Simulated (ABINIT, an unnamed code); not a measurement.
# NaCl (Fm-3m): one GW calculation in two programs, part 2 of 2

Wanted: a cross-check of GW on NaCl (Fm-3m) between programs and kinds of potentials.

ABINIT 10.8.3.22 (patched build) and the unnamed code; PBE and many-body steps on it, plane waves. Known limits of the many-body steps: not at the basis limit; coarse k mesh.

So far. Step 3 (Screening, 4×4×4 mesh, 37 bands, screening to 114.3 eV): Local fields lower ε∞ by 15 %. On a Γ-centred mesh this coarse the value itself is usually too large, while a short band sum pulls it down. Step 4 (ABINIT, norm-conserving, Godby-Needs plasmon pole): The gap on the mesh goes from 5.15 eV to 7.92 eV, a correction of +2.77 eV.

The database entry behind the starting cell differs from later determinations by our own check (an axis about 0.4 % short against later determinations), so it need not match the best structure at ambient conditions.

## (6) ABINIT, norm-conserving, contour deformation

This step: G0W0 on PBE, plane waves, norm-conserving pseudopotentials.

run.abi reads:

```
acell 3*1.0 Angstrom
rprim 
  0.000000000000 2.810000000000 2.810000000000
  2.810000000000 0.000000000000 2.810000000000
  2.810000000000 2.810000000000 0.000000000000
ntypat 2
znucl 11 17
natom 2
typat 1 2
xred 
  0.000000000000 0.000000000000 0.000000000000
  0.500000000000 0.500000000000 0.500000000000
pp_dirpath "pseudos"
pseudos "Na.upf, Cl.upf"
ecut 38
ngkpt 4 4 4
nshiftk 1
shiftk 0 0 0
kptopt 1
chksymbreak 0
istwfk *1
occopt 1
irdwfk 1
optdriver 4
nband 37
gwcalctyp 2
ecutsigx 38
symsigma 1
nkptgw 1
kptgw 
  0.0000000000 0.0000000000 0.0000000000
bdgw 
  6 12
ecuteps 4.2
irdscr 1
indata_prefix "in"
outdata_prefix "out"
tmpdata_prefix "tmp"
```

Started as:

```bash
$ abinit run.abi > log
```

Numbers of over 12 decimals in the logs are rounded to 6 here.

The log of the run:

```text
.Version 10.8.3.22 of ABINIT. v10.8.2 released Aug 2026.

 Symmetries : space group Fm -3 m (#225); Bravais cF (face-center cubic)
[... echo of the input left out ...]
== DATASET  1 ==================================================================
-   mpi_nproc: 1, omp_nthreads: -1 (-1 if OMP is not activated)

--- !DatasetInfo
iteration_state: {dtset: 1, }
dimensions: {natom: 2, nkpt: 8, mband: 37, nsppol: 1, nspinor: 1, nspden: 1, mpw: 3383, }
cutoff_energies: {ecut:  38.0, pawecutdg:  -1.0, }
electrons: {nelect:   1.60000000E+01, charge:   0.00000000E+00, occopt:   1.00000000E+00, tsmear:   1.00000000E-02, }

 SIGMA: Calculation of the GW corrections

 Based on a program developped by R.W. Godby, V. Olevano, G. Onida, and L. Reining.
 Incorporated in ABINIT by V. Olevano, G.-M. Rignanese, and M. Torrent.
.Using double precision arithmetic ; gwpc =  8

[... cell and pseudopotentials left out ...]
--------------------------------------------------------------------------------

 ==== K-mesh for the wavefunctions ====
 Number of points in the irreducible wedge :     8
[... list of points left out ...]
 Together with 48 symmetry operations and time-reversal symmetry
 yields    64 points in the full Brillouin Zone.

 ==== Q-mesh for screening function ====
 Number of points in the irreducible wedge :     8
[... list of points left out ...]
 Together with 48 symmetry operations and time-reversal symmetry
 yields    64 points in the full Brillouin Zone.

 vcoul_init : cutoff-mode = AUXILIARY_FUNCTION
 q-points for optical limit:   1
     1)      0.000010    0.000020    0.000030
 setmesh: FFT mesh size selected  =    45x   45x   45
          total number of points  =        91125

 Number of electrons calculated from density =   16.0000; Expected =   16.0000
[...]
number of symmetry operations                      48
 number of k-points in BZ                           64
 number of q-points in BZ                           64
 number of frequencies for dSigma/dE                 9
 frequency step for dSigma/dE [eV]                0.25
 number of omega for Sigma on real axis              0
 max omega for Sigma on real axis  [eV]           0.00
 zcut for avoiding poles [eV]                     0.10

 EPSILON^-1 parameters (SCR file):
 dimension of the eps^-1 matrix on file            113
 dimension of the eps^-1 matrix used               113
 number of plane-waves for wavefunctions          3383
 number of bands                                    37
 number of q-points in IBZ                           8
 number of frequencies                              24
 number of real frequencies                         16
 number of imag frequencies                          8

 matrix elements of self-energy operator (all in [eV])

 Perturbative Calculation

--- !SelfEnergy_ee
iteration_state: {dtset: 1, }
kpoint     : [   0.000,    0.000,    0.000, ]
spin       : 1
KS_gap     :    5.150
QP_gap     :    7.876
Delta_QP_KS:    2.726
data: !SigmaeeData |
     Band     E0 <VxcDFT>   SigX SigC(E0)      Z dSigC/dE  Sig(E)    E-E0       E
        6  -0.539 -14.493 -18.927   2.387   0.800  -0.250 -16.130  -1.636  -2.175
        6   0.000   0.000   0.000   0.000   0.000   0.000   0.000   0.000   0.000
        7  -0.539 -14.493 -18.927   2.387   0.800  -0.250 -16.130  -1.636  -2.175
[...]
12  10.523  -8.376  -3.599  -2.824   0.846  -0.182  -6.724   1.653  12.176
       12   0.000   0.000   0.000  -0.004   0.000   0.000  -0.003  -0.003  -0.003

== END DATASET(S) ==============================================================
================================================================================

 -outvars: echo values of variables after computation  --------
           etotal      0.0000000000E+00
            nband          37
             nkpt           8
          spgroup         225
 [... the other variables as echoed above ...]

 Calculation completed.
```

This step gave:

- G0W0 gap on the points computed: 7.876 eV
- starting gap on the mesh: 5.150 eV
- k of the valence top: 0, 0, 0
- k of the conduction bottom: 0, 0, 0
- Z at the valence top: 0.8
- Z at the conduction bottom: 0.859
- least direct G0W0 gap on the computed points: 7.876 eV

Against G0W0 in ABINIT (4×4×4 mesh, 37 bands, screening to 114.3 eV, Godby-Needs plasmon pole), the gap moves by −0.041 eV.

## (7) the unnamed code, norm-conserving, Godby-Needs plasmon pole

This step: unnamed code; G0W0 on PBE, plane waves, norm-conserving pseudopotentials.

G0W0 replaces the xc potential by the self-energy, built once from these orbitals. Only a window of levels is corrected, while the sums run over the empty bands that the input names.

input.yaml reads:

```yaml
crystal:
  lattice:
    - [0.0, 2.81, 2.81]
    - [2.81, 0.0, 2.81]
    - [2.81, 2.81, 0.0]
  atoms:
    - { symbol: Na, position: [0.0, 0.0, 0.0] }
    - { symbol: Cl, position: [0.5, 0.5, 0.5] }
kpoints:
  mp_grid: { grid: [4, 4, 4] }
hamiltonian:
  xc: pbe
  pseudopotentials: { kind: nc, accuracy: standard }
scf:
  occupations: { method: fixed }
gw:
  n_empty_bands: 29
  ecut_chi: 114.29
  qp_bands: [v2, c2]
  qp_kpoints: [[0.0, 0.0, 0.0]]
  screening: { model: godby_needs }
  pair_densities: pseudo
  plasmon_pole_fit_frequency: 22.2968
basis:
  ecutwfc: 1034.03
```

Started as:

```bash
$ dft run input.yaml --threads 1 --pin off --max-ram 1382MiB --backend cpu --events-out ev --progress --plain --runs-dir out
```

The log of the run:

```text
Warning: basis.ecutwfc = 1034.03 eV is below the records' recommended 1197.300995 eV, and the density's cutoff is lower with it unless basis.ecutrho_ratio is high enough to keep the records' density cutoff: compare with a run at a higher cutoff
Engine: dft, aarch64-unknown-linux-gnu
Pseudopotentials: kind: nc
Pseudopotential: Na, nc, valence charge 9, recommended cutoff 1197.300995 eV (normal), Na.nc.paw (PseudoDojo's, or run here from an input of PseudoDojo's; its table is named by hamiltonian.pseudopotentials.accuracy)
Pseudopotential: Cl, nc, valence charge 7, recommended cutoff 789.130201 eV (normal), Cl.nc.paw (PseudoDojo's, or run here from an input of PseudoDojo's; its table is named by hamiltonian.pseudopotentials.accuracy)
Functional definition: PBE
  parameter kappa = 0.804
  parameter beta = 0.066725
  exchange = pbe_x(kappa = kappa, mu = beta*pi^2/3)
  correlation = pbe_c(beta = beta)
Crystal: 2 atoms, lattice volume = 44.376 Å³
Basis set: ecut = 1034.03 eV, 3383 PW (Γ)
Bands: 12, of which v1, the nominal top of the filled ones, is band 8 counted from 1 (7 counted from 0)
Symmetry: 48 space group operations
Space group: Fm-3m (ITA 225), of the structure as read, at distance tolerance 3.5e-5 Å
k-points: 8 of 64
Non-local potential: Na, projectors of the file, l = 0: 2, l = 1: 2
Non-local potential: Cl, projectors of the file, l = 0: 2, l = 1: 2, l = 2: 2
Initial density: superposition of atomic densities (chi_scale 0.1, normalization cell, long waves kept (reshape's long-wave potential 0.00 eV rms))
Initial wavefunctions: pseudopotential atomic-orbital guess
Functional: x = pbe(κ = 0.804, μ = 0.219515), c = pbe(β = 0.066725)
SCF iter   1: F=—  HF=-1694.920257 eV  |F-HF|=—  |Δ(HF+E_count)|=         —  Δρ=8.59e-2  dr2=2.18e0  ethr=3.10e-3  ⟨swp⟩=5.0  Hψ=525  notcnv=0  defer=8
preconditioner: auto → none  [insulator: Δε(μ)=4.021 eV  Ē_g=12.770 eV  n_scr=14 (ndim 8)  ℏωp=15.8 eV  f_vac=0.000  ε∞_Penn≈2.5]
SCF iter   2: F=—  HF=-1693.837655 eV  |F-HF|=—  |Δ(HF+E_count)|=    1.08e0  Δρ=1.69e-2  dr2=1.15e-1  ethr=3.10e-3  ⟨swp⟩=3.0  Hψ=279  notcnv=0  defer=6
SCF iter   3: F=—  HF=-1693.801503 eV  |F-HF|=—  |Δ(HF+E_count)|=   3.62e-2  Δρ=8.23e-3  dr2=1.19e-2  ethr=7.18e-4  ⟨swp⟩=2.6  Hψ=172  notcnv=0  defer=13
SCF iter   4: F=—  HF=-1693.801504 eV  |F-HF|=—  |Δ(HF+E_count)|=   1.78e-6  Δρ=1.91e-3  dr2=9.87e-4  ethr=7.47e-5  ⟨swp⟩=3.2  Hψ=148  notcnv=0  defer=13
SCF iter   5: F=—  HF=-1693.801861 eV  |F-HF|=—  |Δ(HF+E_count)|=   3.56e-4  Δρ=2.24e-4  dr2=1.47e-5  ethr=6.17e-6  ⟨swp⟩=2.0  Hψ=147  notcnv=0  defer=13
SCF iter   6: F=—  HF=-1693.801883 eV  |F-HF|=—  |Δ(HF+E_count)|=   2.27e-5  Δρ=2.95e-5  dr2=4.34e-7  ethr=9.19e-8  ⟨swp⟩=2.4  Hψ=159  notcnv=0  defer=13
SCF iter   7: F=-1693.801883 eV  HF=-1693.801883 eV  |F-HF|=2.61e-9  |Δ(HF+E_count)|=   1.48e-7  Δρ=3.95e-6  dr2=5.25e-9  ethr=6.25e-10  ⟨swp⟩=7.2  Hψ=555  notcnv=0
SCF 1 converged in 7 iterations: F = -1693.801883 eV  dr2 = 5.25e-9
NSCF: frozen V_eff on 8 k-points
G₀W₀ screening: q 1/8
[... further progress lines ...]
NSCF: frozen V_eff on 1 k-points
SCF converged after 7 iterations
Free energy (F): -1693.801883 eV
Harris-Foulkes:  -1693.801883 eV  (|F-HF|=2.61e-9)
Internal energy: -1693.801883 eV  (E = F + TS)
E sigma→0 (E₀):  -1693.801883 eV
Fermi energy:    1.143750 eV
--- Per-component energies (eV) ---
  E_band       = -234.202212
  E_kinetic    = 911.221475
  E_local      = -1572.909159  (includes V_loc(G=0)·N_el)
  E_nonlocal   = -343.260407
  E_hartree    = 561.410564
  E_xc         = -310.779199
  E_vxc        = -352.075752  (∫ρ·V_xc dr)
  E_ewald      = -939.485157
  E_smearing   = -0.000000  (= −TS)
  E_closure    = 0.000000  (closes the sum)
  Σ components = -1693.801883   (vs F -1693.801883, Δ=0.00e0)
--- Band table (eV; the first three rows and the last of 8) ---
  k-point 0: bands = [... 4 lower, -11.5365, 1.1438, 1.1438, 1.1438, 6.2923, 12.2044, 12.2044, 12.2044]
  k-point 1: bands = [... 4 lower, -11.3694, 0.0319, 1.0059, 1.0059, 7.7675, 11.1526, 12.4813, 12.4813]
  k-point 2: bands = [... 4 lower, -11.1921, -0.8083, 0.8763, 0.8763, 8.4235, 11.8605, 12.0608, 12.0608]
  k-point 7: bands = [... 4 lower, -11.1259, -0.0613, -0.0613, 0.3796, 9.9871, 10.8499, 10.8499, 12.5139]
--- G₀W₀: ω_p = 22.2968 eV, 64 q-points, 29 empty bands' worth ---
  eigenvalues of the whole cell's RPA ε∞ on this k-mesh (on a slab, of 1 + 4πα/V) = 2.3608, 2.3608, 2.3608; static W/v taken at q = 0 is 0.423582
  GN-PPA: 251820/951115 pairs with Re ω̃² < 0 across q-mesh
  bands read: the sum over 37 bands ends inside a degenerate multiplet in 3 slots, whose members it reads at an even weight; the widest, k=0: bands 37 to 39 (counted from 1) at 1/3 each
    ik  band        ε_KS         Σx   Σc(E_QP)       V_xc       Z   E_QP_lin       E_QP  E_QP is
     0     7      1.1438   -19.0422     2.8370   -14.4929  0.8140    -0.5869    -0.5686  root
     0     8      1.1438   -19.0422     2.8370   -14.4929  0.8140    -0.5869    -0.5686  root
     0     9      6.2923    -4.1635    -2.9592    -8.1782  0.8650     7.3539     7.3479  root
     0    10     12.2044    -3.5990    -3.1462    -8.3762  0.8573    13.8472    13.8354  root
```

It took 5.1 s on 1 thread; peak memory 0.29 GiB.

Numbers from this step:

| Property | Result |
| --- | --- |
| G0W0 gap on the points computed | 7.916 eV |
| starting gap on the mesh | 5.149 eV |
| Z at the valence top | 0.8140 |
| Z at the conduction bottom | 0.8650 |
| k of the valence top | 0, 0, 0 |
| k of the conduction bottom | 0, 0, 0 |
| gap by the linearised equation | 7.941 eV |

Against G0W0 in ABINIT (4×4×4 mesh, 37 bands, screening to 114.3 eV, Godby-Needs plasmon pole), the gap moves by −0.001 eV.

## (8) the unnamed code, PAW, contour deformation

This step: G0W0 on PBE, plane waves, PAW.

input.yaml, the sections that differ from step 7:

```yaml
hamiltonian:
  xc: pbe
gw:
  n_empty_bands: 29
  ecut_chi: 114.29
  qp_bands: [v2, c2]
  qp_kpoints: [[0.0, 0.0, 0.0]]
  screening: { model: contour_deformation }
# crystal, kpoints, scf: as in step 7
# basis: removed
```

The log of the run:

```text
[...]
Crystal: 2 atoms, lattice volume = 44.376 Å³
Basis set: ecut = 420 eV, 893 PW (Γ)
Bands: 12, of which v1, the nominal top of the filled ones, is band 8 counted from 1 (7 counted from 0)
Symmetry: 48 space group operations
[...]
k-points: 8 of 64
[...]
SCF iter   1: F=—  HF=-2569.547664 eV  |F-HF|=—  |Δ(HF+E_count)|=         —  Δρ=1.00e-3  dr2=6.62e-4  ethr=1.77e-3  ⟨swp⟩=4.9  Hψ=486  notcnv=0  defer=11
[...]
SCF iter   8: F=-2569.547487 eV  HF=-2569.547487 eV  |F-HF|=9.95e-9  |Δ(HF+E_count)|=   6.47e-8  Δρ=4.44e-6  dr2=1.38e-8  ethr=6.25e-10  ⟨swp⟩=5.1  Hψ=355  notcnv=0
SCF 1 converged in 8 iterations: F = -2569.547487 eV  dr2 = 1.38e-8
[...]
NSCF: frozen V_eff on 8 k-points
G₀W₀ screening: q 1/8
[... further progress lines ...]
[...]
SCF converged after 8 iterations
Free energy (F): -2569.547487 eV
[...]
Internal energy: -2569.547487 eV  (E = F + TS)
E sigma→0 (E₀):  -2569.547487 eV
Fermi energy:    1.188994 eV
[...]
--- Band table (eV; the first three rows and the last of 8) ---
  k-point 0: bands = [... 4 lower, -11.4910, 1.1890, 1.1890, 1.1890, 6.3366, 12.2307, 12.2307, 12.2307]
  k-point 1: bands = [... 4 lower, -11.3237, 0.0762, 1.0504, 1.0504, 7.8110, 11.1883, 12.5129, 12.5129]
  k-point 2: bands = [... 4 lower, -11.1462, -0.7645, 0.9203, 0.9203, 8.4641, 11.9041, 12.0982, 12.0982]
  k-point 7: bands = [... 4 lower, -11.0801, -0.0172, -0.0172, 0.4238, 10.0285, 10.8871, 10.8871, 12.5512]
--- G₀W₀: contour deformation, 5 samples at zero and on the imaginary axis and 2 off it, 64 q-points, 29 empty bands' worth ---
[...]
0     7      1.1890   -21.1802     2.8813   -16.8098  0.8012    -0.3250    -0.3001  root
     0     8      1.1890   -21.1802     2.8813   -16.8098  0.8012    -0.3250    -0.3001  root
     0     9      6.3366    -5.2504    -2.9432    -9.2863  0.8591     7.4383     7.4293  root
     0    10     12.2307    -3.7043    -3.1929    -8.5082  0.8474    13.8702    13.8417  root
```

It took 2.2 s on 1 thread; peak memory 0.25 GiB.

This step gave:

| Property | Result |
| --- | --- |
| G0W0 gap on the points computed | 7.729 eV |
| starting gap on the mesh | 5.148 eV |
| Z at the valence top | 0.8012 |
| Z at the conduction bottom | 0.8591 |
| k of the valence top | 0, 0, 0 |
| k of the conduction bottom | 0, 0, 0 |
| gap by the linearised equation | 7.763 eV |

Against G0W0 in ABINIT (4×4×4 mesh, 37 bands, screening to 114.3 eV, contour deformation), the gap moves by −0.147 eV.

## (9) the unnamed code, norm-conserving, contour deformation

This step: G0W0 on PBE, plane waves, norm-conserving pseudopotentials.

Edit input.yaml of step 8 so:

```diff
@@ -12,2 +12,3 @@
   xc: pbe
+  pseudopotentials: { kind: nc, accuracy: standard }
 scf:
@@ -20 +21,4 @@
   screening: { model: contour_deformation }
+  pair_densities: pseudo
+basis:
+  ecutwfc: 1034.03
```

The log of the run:

```text
[...]
Crystal: 2 atoms, lattice volume = 44.376 Å³
Basis set: ecut = 1034.03 eV, 3383 PW (Γ)
Bands: 12, of which v1, the nominal top of the filled ones, is band 8 counted from 1 (7 counted from 0)
Symmetry: 48 space group operations
[...]
k-points: 8 of 64
[...]
k-point 7: bands = [... 4 lower, -11.1259, -0.0613, -0.0613, 0.3796, 9.9871, 10.8499, 10.8499, 12.5139]
[...]
0     7      1.1438   -19.0422     2.8756   -14.4929  0.7996    -0.5620    -0.5300  root
     0     8      1.1438   -19.0422     2.8756   -14.4929  0.7996    -0.5620    -0.5300  root
     0     9      6.2923    -4.1635    -2.9595    -8.1782  0.8588     7.3559     7.3476  root
     0    10     12.2044    -3.5990    -3.1768    -8.3762  0.8472    13.8328    13.8048  root
[key lines of the parts left out:]
SCF converged after 7 iterations
Free energy (F): -1693.801883 eV
Fermi energy:    1.143750 eV
```

It took 5.2 s on 1 thread; peak memory 0.27 GiB.

Numbers from this step:

* G0W0 gap on the points computed: 7.878 eV
* starting gap on the mesh: 5.149 eV
* k of the valence top: 0, 0, 0
* k of the conduction bottom: 0, 0, 0
* gap by the linearised equation: 7.918 eV

Against G0W0 in ABINIT (4×4×4 mesh, 37 bands, screening to 114.3 eV, contour deformation), the gap moves by +0.002 eV.

## (10) The runs together

Times are wall times on the hardware named with each run, good to a factor of about two.

```
                                              run   mesh  bands  screening cutoff (eV)  DFT gap (eV)  gap on the mesh (eV)  direct (eV)  ε∞ used   time
ABINIT, norm-conserving, Godby-Needs plasmon pole  4×4×4     37                  114.3         5.150                 7.917        7.917     2.36      -
     ABINIT, norm-conserving, contour deformation  4×4×4     37                  114.3         5.150                 7.876        7.876     2.36      -
unnamed code, norm-conserving, Godby-Needs plasmon pole  4×4×4     37                 114.29         5.149                 7.916            -     2.36  5.1 s
                unnamed, PAW, contour deformation  4×4×4     37                 114.29         5.148                 7.729            -     2.36  2.2 s
    unnamed, norm-conserving, contour deformation  4×4×4     37                 114.29         5.149                 7.878            -     2.36  5.2 s
```

## (11) Outcome

```json
{
 "ABINIT, norm-conserving, Godby-Needs plasmon pole": "7.917 eV",
 "ABINIT, norm-conserving, contour deformation": "7.876 eV",
 "unnamed code, norm-conserving, Godby-Needs plasmon pole": "7.916 eV",
 "unnamed code, PAW, contour deformation": "7.729 eV",
 "unnamed code, norm-conserving, contour deformation": "7.878 eV",
 "known limits": "not at the basis limit; coarse k mesh"
}
```

What this shows: unnamed code, norm-conserving, Godby-Needs plasmon pole lies −0.001 eV from ABINIT, norm-conserving, Godby-Needs plasmon pole; the starts differ by −0.001 eV and the shifts by +0.001 eV. The unnamed code solves the quasiparticle equation for its root while ABINIT linearises it; linearised, the unnamed code gives 7.941 eV, +0.024 eV from ABINIT. The unnamed code, PAW, contour deformation lies −0.147 eV from ABINIT, norm-conserving, contour deformation; the starts differ by −0.002 eV and the shifts by −0.145 eV. The unnamed code solves the quasiparticle equation for its root while ABINIT linearises it; linearised, the unnamed code gives 7.763 eV, −0.113 eV from ABINIT. The unnamed code, norm-conserving, contour deformation lies +0.002 eV from ABINIT, norm-conserving, contour deformation; the starts differ by −0.001 eV and the shifts by +0.003 eV. The unnamed code solves the quasiparticle equation for its root while ABINIT linearises it; linearised, the unnamed code gives 7.918 eV, +0.042 eV from ABINIT. Rows with PAW differ in potentials and in the treatment of core-valence exchange; only pairs with norm-conserving files and the same frequency model test the programs themselves. The unnamed code builds its density on the GW mesh itself and its time holds the whole chain; ABINIT read a density from a denser mesh. Bands and cutoff are finite, so the gap is not at the basis limit. The miss can reach some tenths of an eV and take either sign; the mesh is an error of its own. In the G0W0 runs levels were corrected at 1 k point alone, so a gap called «on the mesh» is the least over those, and an edge elsewhere would be missed. The 4×4×4 mesh is coarse for this cell (its supercell is 16 Å along the shortest edge). The RPA ε∞ on it, from the PBE start, is 2.36; such meshes misread the long-range screening, most where the gap is narrow.

[Paths, hosts, dates, memory and timing lines, banners, echoed tables and standing remarks are left out of the program output.]

[Logs are printed without paths, hosts, clocks, repeated set-up lines and the standing remarks that a program may print on its own settings, such as how far it seeks lower states.]

[Runs of the session that timed out or met a known fault of the program may be left out.]

[Hosts, paths, dates, database ids (printed as entryN), source tags and the programs' standing remarks are cut or masked in the printed files.]

[G0W0 gaps are taken among the corrected bands and points alone; a level outside them can change the order at an edge.]

[Where the unnamed code stands beside ABINIT at settings called matched, ABINIT's density can come from a denser mesh and the files from another edition; pairs whose starting gaps differed by over 0.03 eV were left out, so agreement reads better than it is.]
